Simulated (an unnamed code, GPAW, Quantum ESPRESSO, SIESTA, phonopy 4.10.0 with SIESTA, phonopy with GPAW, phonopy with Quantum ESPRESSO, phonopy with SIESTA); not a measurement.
# AgI (Fm-3m): modes at Γ in several programs, part 2 of 2

Wanted: relaxed cell and Γ modes of AgI (Fm-3m), from more than one program.

Quantum ESPRESSO 7.5; DFT LDA, scalar-relativistic, plane waves, JTH PAW pseudopotentials (first level; the others are named where they enter).

So far, highest optical zone-centre mode (no LO-TO term) (cm⁻¹): step 5 (from forces to phonons, Quantum ESPRESSO LDA (own cell)) 77.3; step 7 (from forces to phonons, GPAW LDA) 76.8; step 11 (from forces to phonons, SIESTA LDA SZP (own cell)) 84.2.

### 13. Forces on displaced atoms, SIESTA LDA TZP

Strictly confined atomic orbitals (TZP) keep the basis small; forces then carry an error of the basis and a ripple from the real-space grid.

This step: DFT LDA, numerical atomic orbitals (TZP), PseudoDojo norm-conserving pseudopotentials converted to PSML (SIESTA 5.4.2).

Input file forces.py:

```python
import os
import numpy as np
from ase.io import read, write
from ase.units import Rydberg
from ase.calculators.siesta import Siesta
from ase.calculators.siesta.parameters import Species
from glob import glob

def calculator(label):
    return Siesta(label='siesta', directory=label, command='mpirun -n 2 siesta < PREFIX.fdf > PREFIX.out', xc='PW92', basis_set='TZP',
                  energy_shift=0.01 * Rydberg, mesh_cutoff=800 * Rydberg, spin='non-polarized', pseudo_path=os.path.abspath('pseudo'), symlink_pseudos=True,
                  species=[Species(symbol=e, basis_set='TZP', pseudopotential=e + '.psml') for e in ['Ag', 'I']],
                  fdf_arguments={'kgrid.MonkhorstPack': ['10 0 0 0.0', '0 10 0 0.0', '0 0 10 0.0'], 'SCF.DM.Tolerance': 1e-6, 'MaxSCFIterations': 200, 'SCF.MustConverge': True,
                                 'ElectronicTemperature': '0.01 eV', 'SCF.Mixer.Weight': 0.2, 'SCF.Mixer.History': 8, 'Diag.ParallelOverK': True,
                                 'Grid.CellSampling': ['0.5 0.5 0.0', '0.5 0.0 0.5', '0.0 0.5 0.5']})

forces = []
for name in sorted(glob('POSCAR-*')):
    atoms = read(name, format='vasp')
    atoms.calc = calculator(name.replace('POSCAR', 'disp'))
    forces.append(atoms.get_forces())
    print(name, 'energy', round(atoms.get_potential_energy(), 6), 'eV  largest force', round(float(abs(forces[-1]).max()), 5), 'eV/A', flush=True)
np.save('forces.npy', np.array(forces))
```

Input file POSCAR:

```
Ag I 
 1.0000000000000000
    -2.9546164999999984    0.0000000000000000    2.9546164999999989
     0.0000000000000000    2.9546165000000006    2.9546164999999989
    -2.9546164999999989    2.9546165000000006    0.0000000000000000
 Ag  I  
   1   1
Direct
  0.0000000000000000  0.0000000000000000 -0.0000000000000000
  0.5000000000000000  0.5000000000000000  0.5000000000000000
```

Input file displace.py:

```python
import phonopy
from phonopy.interface.calculator import read_crystal_structure, write_supercells_with_displacements

cell, info = read_crystal_structure('POSCAR', interface_mode='vasp')
ph = phonopy.Phonopy(cell, supercell_matrix=[1, 1, 1], primitive_matrix='P')
ph.generate_displacements(distance=0.02)
write_supercells_with_displacements('vasp', ph.supercell, ph.supercells_with_displacements)
ph.save('phonopy_disp.yaml')
print(len(ph.supercells_with_displacements), 'displaced supercells of', len(ph.supercell), 'atoms')
```

Started as:

```
python displace.py
python forces.py
```

Numbers from this step:

```
net force left over, by displaced cell : 1.40e-4, 0.00116 eV/Å
```

The largest force component is 0.020 eV/Å.

### 14. From forces to phonons, SIESTA LDA TZP

Input file phonons.py:

```python
import numpy as np
import phonopy

ph = phonopy.load('phonopy_disp.yaml', produce_fc=False, is_nac=False)
f = np.load('forces.npy')
ph.forces = f - f.mean(axis=1, keepdims=True)
ph.produce_force_constants()
ph.symmetrize_force_constants()
ph.run_qpoints([[0, 0, 0]])
print('THz', np.round(ph.qpoints.frequencies[0], 3))
ph.set_irreps([0, 0, 0], degeneracy_tolerance=0.05)
ph.show_irreps()
```

Started as:

```
python phonons.py
```

Worked out from the results:

| Quantity | Value |
| --- | --- |
| highest optical zone-centre mode (no LO-TO term) | 81.12 cm⁻¹ |
| lowest optical zone-centre mode | 81.12 cm⁻¹ |

No LO-TO term; unit eigenvectors of the mass-weighted matrix. Modes at Γ, with each element's share of the kinetic energy:

```
mode  frequency (cm⁻¹)  symmetry  Ag %  I %
   1               0.0       T1u    46   54
   2               0.0       T1u    46   54
   3               0.0       T1u    46   54
   4              81.1       T1u    54   46
   5              81.1       T1u    54   46
   6              81.1       T1u    54   46
```

The highest optical mode goes from 77 cm⁻¹ in the first level to 81 cm⁻¹ in the same cell.

### 15. The two compared: Quantum ESPRESSO LDA JTH PAW 40 (own cell) and SIESTA LDA TZP

The SIESTA run has an energy shift of 0.01 Ry.

Numbers from this step:

```
root-mean-square difference : 3.84 cm⁻¹
largest difference          : 3.84 cm⁻¹
```

Optical modes, paired by symmetry label. Frequencies side by side, by row:

| q (reciprocal lattice) | mode | Quantum ESPRESSO LDA JTH PAW 40 (own cell) (cm⁻¹) | SIESTA LDA TZP (cm⁻¹) |
| --- | --- | --- | --- |
| 0 0 0 | 4 | 77.28 | 81.12 |
| 0 0 0 | 5 | 77.28 | 81.12 |
| 0 0 0 | 6 | 77.28 | 81.12 |

The largest difference on the solved modes is 3.8 cm⁻¹, 5.0 % of the first level's highest frequency, on a mode that goes from 77 to 81 cm⁻¹.

### 16. The ladder

Results are set side by side.

Optical modes at the zone centre, no LO-TO term. Levels:

| level | volume (Å³/atom) | highest (cm⁻¹) | median (cm⁻¹) | lowest optical (cm⁻¹) | imaginary modes |
| --- | --- | --- | --- | --- | --- |
| Quantum ESPRESSO LDA JTH PAW 40 (own cell) | 25.79 | 77.3 | 77.3 | 77.3 | 0 |
| GPAW LDA 500 | 25.79 | 76.8 | 76.8 | 76.8 | 0 |
| SIESTA LDA SZP (own cell) | 26.23 | 84.2 | 84.2 | 84.2 | 0 |
| SIESTA LDA TZP | 25.79 | 81.1 | 81.1 | 81.1 | 0 |

The highest mode spans 76.8 to 84.2 cm⁻¹ over the rows.

### 17. Results

```yaml
space_group_after_relaxation: Fm-3m
highest_and_lowest_optical_mode_quantum_espresso_lda_jth_paw_40_own_cell: 77 and 77 cm⁻¹
highest_and_lowest_optical_mode_gpaw_lda_500: 77 and 77 cm⁻¹
highest_and_lowest_optical_mode_siesta_lda_szp_own_cell: 84 and 84 cm⁻¹
highest_and_lowest_optical_mode_siesta_lda_tzp: 81 and 81 cm⁻¹
highest_optical_zone_centre_mode_no_lo_to_term_first_level: 77.3 cm⁻¹
```

In words: With Quantum ESPRESSO LDA the optical modes of AgI at the zone centre lie at 77 cm⁻¹, so it is stable at Γ. Without the LO-TO term the highest polar mode is the transverse one. In the first level's cell, GPAW LDA 500 misses Quantum ESPRESSO LDA JTH PAW 40 by 0.65 %, and SIESTA LDA TZP, the farthest, misses it by 5.0 % of its highest frequency (root mean square). Each in its own relaxed cell, SIESTA LDA SZP misses Quantum ESPRESSO LDA JTH PAW 40 by 8.9 % of its highest frequency (root mean square). Of the further levels SIESTA LDA SZP (own cell) and SIESTA LDA TZP stand closest, 4.0 % apart by the same measure. Where modes are paired by rank, a crossing of modes can hide larger changes than these shares show. The relaxed volume lies over 12 % from the listed cell, so the listed entry may be faulty or another phase. No row of the table has an imaginary mode at the zone centre; other wavevectors were not solved. No LO-TO term was added to the displaced-cell results, so polar modes near Γ lack their splitting. These are harmonic frequencies at zero temperature: anharmonic shifts and linewidths and thermal expansion are left out. Spin-orbit coupling is left out, which can matter for the heavy elements here. The unnamed code's run uses PAW files made for PBE under another functional. The structure comes from a database and need not be the phase that is stable at ambient conditions.

[Host names and launcher messages were left out of these logs when they were recorded.]

[Logs are printed without paths, hosts, clocks, repeated set-up lines and the standing remarks that a program may print on its own settings, such as how far it seeks lower states.]

[Hosts, paths, dates, database ids (printed as entryN), source tags and the programs' standing remarks are cut or masked in the printed files.]
